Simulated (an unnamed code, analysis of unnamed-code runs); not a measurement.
# Li2O (Fm-3m): the host for defect calculations

Aim: the runs on the perfect crystal Li2O (Fm-3m) that a defect calculation needs first.

Calculated with the unnamed code; plane-wave PAW DFT, PBE; relaxation of the host's cell and atoms, in the first sound run; inputs show where later runs differ.

## 1. The structure

It takes space group Fm-3m (No. 225, cubic). The conventional cell has a = 4.580 Å, b = 4.580 Å, c = 4.580 Å, α = 90.00°, β = 90.00°, γ = 90.00°. Nearest to Li lie 4 O at 1.98 Å. O has 8 Li at 1.98 Å nearest. Farther neighbours and most contacts between anions are not listed.

## 2. Host cell relaxation

Lattice and positions are set free, within the symmetry that the program keeps.

File cell/input.yaml:

```yaml
crystal:
  lattice:
    - [0.0, 2.2899436, 2.2899436]
    - [2.2899436, 0.0, 2.2899436]
    - [2.2899436, 2.2899436, 0.0]
  atoms:
    - { symbol: Li, position: [0.75, 0.75, 0.75] }
    - { symbol: Li, position: [0.25, 0.25, 0.25] }
    - { symbol: O, position: [0.0, 0.0, 0.0] }
basis:
  ecutwfc: 420
  xc_grid: 2
hamiltonian:
  xc: pbe
kpoints:
  mp_grid: { grid: [10, 10, 10] }
scf:
  occupations: { method: fixed }
  max_iter: 100
relax:
  f_tol: 0.005
  max_steps: 60
  cell: {}
output:
  forces: true
  stress: true
checkpoint:
  write: "../cell.run"
  compress: false
  write_wavefunctions: false
  write_every: 100000
```

The run is started by

```
> dft run input.yaml --threads 4 --pin off --max-ram 7536MiB --backend cpu --events-out ev --progress --plain --runs-dir out
```

Numbers of over 12 decimals in the logs are rounded to 6 here.

What it wrote:

```text
[... repeated set-up lines and file paths are left out, and long positions are rounded to six places ...]
Engine: dft, x86_64-unknown-linux-gnu
Pseudopotentials: kind: paw
Pseudopotential: Li, paw, valence charge 3, recommended cutoff 420 eV (normal), Li.paw
Pseudopotential: O, paw, valence charge 6, recommended cutoff 420 eV (normal), O.paw
Functional definition: PBE
  parameter kappa = 0.804
  parameter beta = 0.066725
  exchange = pbe_x(kappa = kappa, mu = beta*pi^2/3)
  correlation = pbe_c(beta = beta)
Crystal: 3 atoms, lattice volume = 24.016 Å³
Basis set: ecut = 420 eV, 459 PW (Γ), exchange–correlation on 48×48×48 points (8 copies of the dense FFT grid, shifted against one another)
Bands: 10, of which v1, the nominal top of the filled ones, is band 6 counted from 1 (5 counted from 0)
Symmetry: 48 space group operations
Space group: Fm-3m (ITA 225), of the structure as read, at distance tolerance 2.9e-5 Å
k-points: 47 of 1000
Non-local potential: Li, projectors of the file, l = 0: 3, l = 1: 2, l = 2: 1
Non-local potential: O, projectors of the file, l = 0: 2, l = 1: 2, l = 2: 1
PAW form: soft (Blöchl's): semilocal exchange-correlation on the pseudo side does not see the compensation charge
PAW one-centre angular grid: Li, 110 points (default); XC on 64 Gauss nodes
PAW one-centre angular grid: O, 110 points (default); XC on 64 Gauss nodes
Initial density: superposition of atomic densities (neutral atoms: chi_scale 0, normalization atom), corrected by the library's trained network
Initial wavefunctions: pseudopotential atomic-orbital guess
Functional: x = pbe(κ = 0.804, μ = 0.219515), c = pbe(β = 0.066725)
SCF iter   1: F=—  HF=-979.857085 eV  |F-HF|=—  |Δ(HF+E_count)|=         —  Δρ=4.96e-4  dr2=8.70e-6  ethr=1.77e-3  ⟨swp⟩=3.9  Hψ=2461  notcnv=0  defer=56
preconditioner: auto → none  [insulator: Δε(μ)=5.036 eV  Ē_g=16.149 eV  n_scr=8 (ndim 8)  ℏωp=21.4 eV  f_vac=0.000  ε∞_Penn≈2.8]
SCF iter   2: F=—  HF=-979.856967 eV  |F-HF|=—  |Δ(HF+E_count)|=   1.18e-4  Δρ=5.10e-4  dr2=4.63e-5  ethr=7.25e-8  ⟨swp⟩=2.0  Hψ=1223  notcnv=0  defer=87
SCF iter   3: F=—  HF=-979.856977 eV  |F-HF|=—  |Δ(HF+E_count)|=   1.04e-5  Δρ=2.66e-4  dr2=7.62e-6  ethr=7.25e-8  ⟨swp⟩=2.0  Hψ=683  notcnv=0  defer=87
SCF iter   4: F=—  HF=-979.856984 eV  |F-HF|=—  |Δ(HF+E_count)|=   6.71e-6  Δρ=1.44e-4  dr2=2.96e-6  ethr=6.35e-8  ⟨swp⟩=1.9  Hψ=524  notcnv=0  defer=90
iter 5 did not close the SCF: its close was put off for the readings that it lacked (scf_convergence_deferred on its scf_iter line)
SCF iter   5: F=-979.856984 eV  HF=-979.856984 eV  |F-HF|=4.85e-8  |Δ(HF+E_count)|=   1.07e-7  Δρ=1.69e-5  dr2=6.60e-8  ethr=2.47e-8  ⟨swp⟩=2.1  Hψ=621  notcnv=0  defer=92
SCF iter   6: F=-979.856984 eV  HF=-979.856984 eV  |F-HF|=5.62e-9  |Δ(HF+E_count)|=   1.25e-8  Δρ=5.92e-6  dr2=7.46e-9  ethr=5.50e-10  ⟨swp⟩=2.0  Hψ=1436  notcnv=0
SCF 1 converged in 6 iterations: F = -979.856984 eV  dr2 = 7.46e-9
  greatest PAW one-centre occupation: 1.000 electrons in one spin orbital (limit 2), on the Li atom at site 1 (counted from 0), in its partial waves of l = 0
relax step   1: F+E_penalty+E_count = -979.85698423 eV  Δ(F+E_penalty+E_count) = +0.000e0 eV  max|allowed force component| = 4.009e-17 eV/Å  Δτ_max = 0.0000 Å  P = +2.533 GPa  Ω = 24.016 Å³  (6 SCF iters, dr2 threshold 1.00e-7 eV, accepted)
[... the SCF cycles and remarks between the steps are left out from here to the last step ...]
relax step   2: F+E_penalty+E_count = -979.85920866 eV  Δ(F+E_penalty+E_count) = -2.224e-3 eV  max|allowed force component| = 1.280e-16 eV/Å  Δτ_max = 0.0000 Å  P = +1.672 GPa  Ω = 24.240 Å³  energy of the carried Pulay correction = -7.023e-4 eV  (4 SCF iters, dr2 threshold 3.00e-7 eV, accepted)
relax step   3: F+E_penalty+E_count = -979.86019173 eV  Δ(F+E_penalty+E_count) = -9.831e-4 eV  max|allowed force component| = 1.049e-16 eV/Å  Δτ_max = 0.0000 Å  P = +0.049 GPa  Ω = 24.686 Å³  energy of the carried Pulay correction = -2.085e-3 eV  (4 SCF iters, dr2 threshold 3.00e-7 eV, accepted)
relax step   4: F+E_penalty+E_count = -979.86276039 eV  Δ(F+E_penalty+E_count) = -2.569e-3 eV  max|allowed force component| = 1.264e-16 eV/Å  Δτ_max = 0.0000 Å  P = +0.211 GPa  Ω = 24.686 Å³  stress off target by 2.11e-1 GPa  SCF on the basis re-selected at this cell (its energy is not comparable with the rows above)  (6 SCF iters)
relax step   5: F+E_penalty+E_count = -979.86262423 eV  Δ(F+E_penalty+E_count) = +1.362e-4 eV  max|allowed force component| = 1.049e-16 eV/Å  Δτ_max = 0.0000 Å  P = +0.015 GPa  Ω = 24.745 Å³  energy of the carried Pulay correction = -1.778e-4 eV  (4 SCF iters, dr2 threshold 1.12e-7 eV, accepted)
iter 1 solved again at ethr=3.59e-7 eV; its pass at ethr=3.10e-3 eV (dr2=4.30e-5 eV) is discarded
SCF iter   1: F=—  HF=-979.862733 eV  |F-HF|=—  |Δ(HF+E_count)|=         —  Δρ=1.17e-5  dr2=1.41e-8  ethr=3.59e-7  ⟨swp⟩=2.0  Hψ=3342  notcnv=0  defer=58
eigensolver tolerance schedule: the retry pair's looser diagonalisation over-reported the residual by 3060.57 of it (diagonalisation noise at 0.55 of the residual, at the tolerance the schedule requests for it); [...]
SCF iter   2: F=—  HF=-979.862740 eV  |F-HF|=—  |Δ(HF+E_count)|=   7.43e-6  Δρ=1.24e-5  dr2=1.94e-8  ethr=1.17e-10  ⟨swp⟩=2.0  Hψ=752  notcnv=0  defer=4
SCF iter   3: F=—  HF=-979.862740 eV  |F-HF|=—  |Δ(HF+E_count)|=   2.81e-9  Δρ=4.53e-6  dr2=9.80e-10  ethr=1.17e-10  ⟨swp⟩=2.1  Hψ=610  notcnv=0  defer=4
SCF iter   4: F=—  HF=-979.862740 eV  |F-HF|=—  |Δ(HF+E_count)|=   2.94e-9  Δρ=1.10e-6  dr2=2.32e-10  ethr=8.16e-12  ⟨swp⟩=2.1  Hψ=675  notcnv=0  defer=4
SCF iter   5: F=—  HF=-979.862740 eV  |F-HF|=—  |Δ(HF+E_count)|=  3.41e-12  Δρ=4.67e-7  dr2=3.73e-11  ethr=1.93e-12  ⟨swp⟩=2.0  Hψ=624  notcnv=0  defer=4
SCF iter   6: F=-979.862740 eV  HF=-979.862740 eV  |F-HF|=5.68e-13  |Δ(HF+E_count)|=  3.41e-12  Δρ=1.30e-7  dr2=2.48e-12  ethr=1.00e-12  ⟨swp⟩=4.0  Hψ=1500  notcnv=0
SCF 6 converged in 6 iterations: F = -979.862740 eV  dr2 = 2.48e-12
relax step   6: F+E_penalty+E_count = -979.86274031 eV  Δ(F+E_penalty+E_count) = -1.161e-4 eV  max|allowed force component| = 9.869e-17 eV/Å  Δτ_max = 0.0000 Å  P = +0.020 GPa  Ω = 24.745 Å³  stress off target by 2.00e-2 GPa  SCF on the basis re-selected at this cell (its energy is not comparable with the rows above)  (6 SCF iters)
basis re-selected at this cell: Δ(F+E_penalty+E_count) = -1.161e-4 eV, ΔP = +0.005 GPa vs the last step (what re-selecting the basis moved, of the pressure what is left beyond the Pulay correction that the steps carried, after the strain that the cell walked [...]
SCF converged after 6 iterations
Free energy (F): -979.862740 eV
Harris-Foulkes:  -979.862740 eV  (|F-HF|=5.68e-13)
Internal energy: -979.862740 eV  (E = F + TS)
E sigma→0 (E₀):  -979.862740 eV
Fermi energy:    2.902786 eV
--- Per-component energies (eV) ---
  E_band       = -174.047669
  E_kinetic    = 222.564905
  E_local      = -569.036945  (includes V_loc(G=0)·N_el)
  E_nonlocal   = -18.099537
  E_hartree    = 188.208330
  E_xc         = -97.536870
  E_vxc        = -124.821851  (∫ρ·V_xc dr)
  E_paw        = -200.209915  (= ΣΔE_a)
  E_vpaw       = -61.073543  (= ΣTr[D̂ρ^β])
  E_aug_tail   = 0.002613  (compensation charges beyond the density's cutoff)
  E_ewald      = -505.755323
  E_smearing   = -0.000000  (= −TS)
  E_closure    = 0.000000  (closes the sum)
  Σ components = -979.862740   (vs F -979.862740, Δ=0.00e0)
--- Forces (eV/Å), atoms counted from 1 ---
  atom   1  Li     0.00000000    -0.00000000    -0.00000000
  atom   2  Li    -0.00000000     0.00000000     0.00000000
  atom   3  O     -0.00000000     0.00000000    -0.00000000
  max |Σ_I F_I| component: 3.70e-17 eV/Å
--- Stress (GPa, compression-positive) ---
        0.019963      -0.000000      -0.000000
        0.000000       0.019963      -0.000000
       -0.000000      -0.000000       0.019963
  P = ⅓ Tr σ = 0.0200 GPa (0.200 kbar)
--- Relaxed structure (4 steps of the walk, 4 accepted, 2 SCFs on fresh bases) ---
  F+E_penalty+E_count = -979.86274031 eV   max|allowed force component| = 9.869e-17 eV/Å   (the final SCF, on the basis selected at the relaxed cell)
  cell:  # Å, volume = 24.7447 Å³
    - [0, 2.312867, 2.312867]
    - [2.312867, 0, 2.312867]
    - [2.312867, 2.312867, 0]
  atoms:
    - { symbol: Li, position: [0.75, 0.75, 0.75] }
    - { symbol: Li, position: [0.25, 0.25, 0.25] }
    - { symbol: O, position: [0, 0, 0] }
```

Run time: 3.3 s. Hardware: 4 threads of Intel Xeon Platinum 8488C (Sapphire Rapids), shared host; peak memory 0.35 GiB.

The steps of the relaxation:

```
step  energy less that of the first step (eV)  largest force component (eV/Å)  pressure (GPa)  volume (Å³)
   1                                   0.0000                          0.0000            2.53        24.02
   2                                  -0.0022                          0.0000            1.67        24.24
   3                                  -0.0032                          0.0000            0.05        24.69
   4                                  -0.0058                          0.0000            0.21        24.69
   5                                  -0.0056                          0.0000            0.01        24.74
  6*                                  -0.0058                          0.0000            0.02        24.74
```

Relaxation steps marked * repeat the geometry before them on a plane-wave basis chosen anew for their cell, so energy and pressure can jump there. The log counts 2 steps on a newly chosen plane-wave basis, not all of them marked here; energy and pressure can jump at such steps.

Forces are held to the 48 operations that the run works with; a distortion that breaks them can't arise in this run.

```
conventional cell, symmetrised  before  after  change
                         a (Å)   4.580  4.626  +1.0 %
                         b (Å)   4.580  4.626  +1.0 %
                         c (Å)   4.580  4.626  +1.0 %
              volume (Å³/atom)    8.01   8.25  +3.0 %
```

The relaxed structure:

```xyz
3
Lattice="0.0000 2.3129 2.3129 2.3129 0.0000 2.3129 2.3129 2.3129 0.0000" Properties=species:S:1:pos:R:3 pbc="T T T"
Li    3.4693    3.4693    3.4693
Li    1.1564    1.1564    1.1564
O     0.0000    0.0000    0.0000
```

Numbers from this step:

| Quantity | Value |
| --- | --- |
| pressure | 0.01996 GPa |

The relaxation ends with a pressure of 0.02 GPa.

## 3. Dielectric tensors of the host

The response to a uniform electric field gives the electronic dielectric tensor.

This step: plane-wave PAW DFPT, PBE; dielectric tensors, Born charges and zone-centre modes of the host (unnamed code).

File eps/input.yaml:

```yaml
crystal:
  lattice:
    - [0.0, 2.3128671702, 2.3128671702]
    - [2.3128671702, 0.0, 2.3128671702]
    - [2.3128671702, 2.3128671702, 0.0]
  atoms:
    - { symbol: Li, position: [0.75, 0.75, 0.75] }
    - { symbol: Li, position: [0.25, 0.25, 0.25] }
    - { symbol: O, position: [0.0, 0.0, 0.0] }
basis:
  ecutwfc: 420
hamiltonian:
  xc: pbe
kpoints:
  mp_grid: { grid: [9, 9, 9] }
scf:
  occupations: { method: fixed }
  max_iter: 100
phonons:
  method: dfpt
  dielectric: true
  rigid_motions: translations
```

What it wrote:

```text
[...]
Crystal: 3 atoms, lattice volume = 24.745 Å³
Basis set: ecut = 420 eV, 531 PW (Γ), exchange–correlation on 48×48×48 points (8 copies of the dense FFT grid, shifted against one another)
Bands: 10, of which v1, the nominal top of the filled ones, is band 6 counted from 1 (5 counted from 0)
Symmetry: 48 space group operations
k-points: 125 of 729 (irreducible under 4 space group operations, time reversal used)
[...]
SCF iter   1: F=—  HF=-979.862851 eV  |F-HF|=—  |Δ(HF+E_count)|=         —  Δρ=4.85e-4  dr2=9.11e-6  ethr=1.77e-3  ⟨swp⟩=4.0  Hψ=6497  notcnv=0  defer=170
[...]
SCF iter   9: F=-979.862746 eV  HF=-979.862746 eV  |F-HF|=2.73e-11  |Δ(HF+E_count)|=  1.48e-10  Δρ=4.12e-7  dr2=3.54e-11  ethr=1.00e-12  ⟨swp⟩=3.9  Hψ=4845  notcnv=0
SCF 1 converged in 9 iterations: F = -979.862746 eV  dr2 = 3.54e-11
[...]
NSCF: frozen V_eff on 6 k-points
DFPT response loops at Γ: preconditioner auto → none (the input reference at scf.mixing.eps_inf says where Resta's filter doesn't serve); β = 0.50; Broyden in place of MSR1
SCF converged after 9 iterations
Free energy (F): -979.862746 eV
[...]
Internal energy: -979.862746 eV  (E = F + TS)
E sigma→0 (E₀):  -979.862746 eV
Fermi energy:    2.902795 eV
[...]
--- Band table (eV; the first three rows and the last of 125) ---
[...]
[... further k-points left out ...]
--- Phonons (Γ-DFPT): 2 representative perturbations + reference, on 125 of 729 k-points (Σ response iterations 7) ---
  k mesh reduced under 4 symmetry operations, with k and −k counted as one. Each operation leaves every solved perturbation unchanged. A smaller set is not considered because the run solves the response to a homogeneous field
  ASR residual: 3.608e-4 → 0.000e0 eV/Å²; symmetrization residual: 7.382e-7 eV/Å²
  ASR residual per site (eV/Å²): 7.13e-5 7.13e-5 3.61e-4
  Γ frequencies (cm⁻¹): 0.00 0.00 0.00 422.34 422.34 422.34 519.53 519.53 519.53
  ε∞ (high-frequency dielectric tensor):
        2.916039    -0.000000     0.000000
        0.000000     2.916039     0.000000
        0.000000     0.000000     2.916039
  ε⁰ (static dielectric tensor: ions relaxed, cell fixed):
        7.832564    -0.000000    -0.000000
       -0.000000     7.832564     0.000000
       -0.000000     0.000000     7.832564
  ε⁰ − ε∞ (ionic part):
        4.916525    -0.000000    -0.000000
       -0.000000     4.916525     0.000000
       -0.000000     0.000000     4.916525
  softest optical mode at Γ: 422.34 cm⁻¹; the repairs (sum rule, projections) moved no ω² at Γ by more than (2.53 cm⁻¹)²
  Born effective charges Z* (e; rows j = field, columns β = displacement):
    site 0:
         0.90522    0.00000   -0.00000
        -0.00000    0.90522    0.00000
         0.00000    0.00000    0.90522
    site 1:
         0.90522    0.00000   -0.00000
        -0.00000    0.90522    0.00000
         0.00000    0.00000    0.90522
    site 2:
        -1.81043   -0.00000    0.00000
         0.00000   -1.81043   -0.00000
         0.00000   -0.00000   -1.81043
  Z* charge neutrality: 5.850e-6 e pre-enforcement
  k-mesh period / interband length: 29.4 Å / 1.12 Å = 26.28 at k = (0.0000, 0.0000, 0.0000), direct gap 5.237 eV — 14 or more, which is no proof of convergence
  optical modes at Γ without the LO–TO term, one row a degenerate level:
      ω (cm⁻¹)  modes    IR ((D/Å)²/amu)
        422.34      3            30.5233
        519.53      3             0.0000
  optical modes at Γ + LO–TO along q̂ = [1.0000, 0.0000, 0.0000]:
      ω (cm⁻¹)  modes    IR ((D/Å)²/amu)
        422.34      2            20.3489
        519.53      3             0.0000
        692.18      1            10.1744
  optical modes at Γ + LO–TO along q̂ = [0.0000, 1.0000, 0.0000]:
      ω (cm⁻¹)  modes    IR ((D/Å)²/amu)
        422.34      2            20.3489
        519.53      3             0.0000
        692.18      1            10.1744
  optical modes at Γ + LO–TO along q̂ = [0.0000, 0.0000, 1.0000]:
      ω (cm⁻¹)  modes    IR ((D/Å)²/amu)
        422.34      2            20.3489
        519.53      3             0.0000
        692.18      1            10.1744
```

Run time: 4.6 s. Hardware: 4 threads; peak memory 0.44 GiB; 16 s of CPU time.

Reading the cycles: dr2 is the Hartree energy of the density residual (eV), the measure of convergence; HF is the Harris–Foulkes estimate of the energy, which meets the free energy F at convergence.

Electronic dielectric tensor:

```
2.92 0.00 0.00
0.00 2.92 0.00
0.00 0.00 2.92
```

Static dielectric tensor:

```
7.83 0.00 0.00
0.00 7.83 0.00
0.00 0.00 7.83
```

The electronic dielectric tensor is isotropic, 2.92. The static dielectric tensor is isotropic, 7.83.

(Continued in part 2 of 3.)

[Logs are printed without paths, hosts, clocks, repeated set-up lines and the standing remarks that a program may print on its own settings, such as how far it seeks lower states.]

[Hosts, paths, dates, database ids (printed as entryN), source tags and the programs' standing remarks are cut or masked in the printed files.]

[Runs of the host that timed out are not shown.]

[For some hosts the program warned that the k-mesh of the response run may be too coarse for force constants and the static dielectric constant; such warnings are not always shown.]
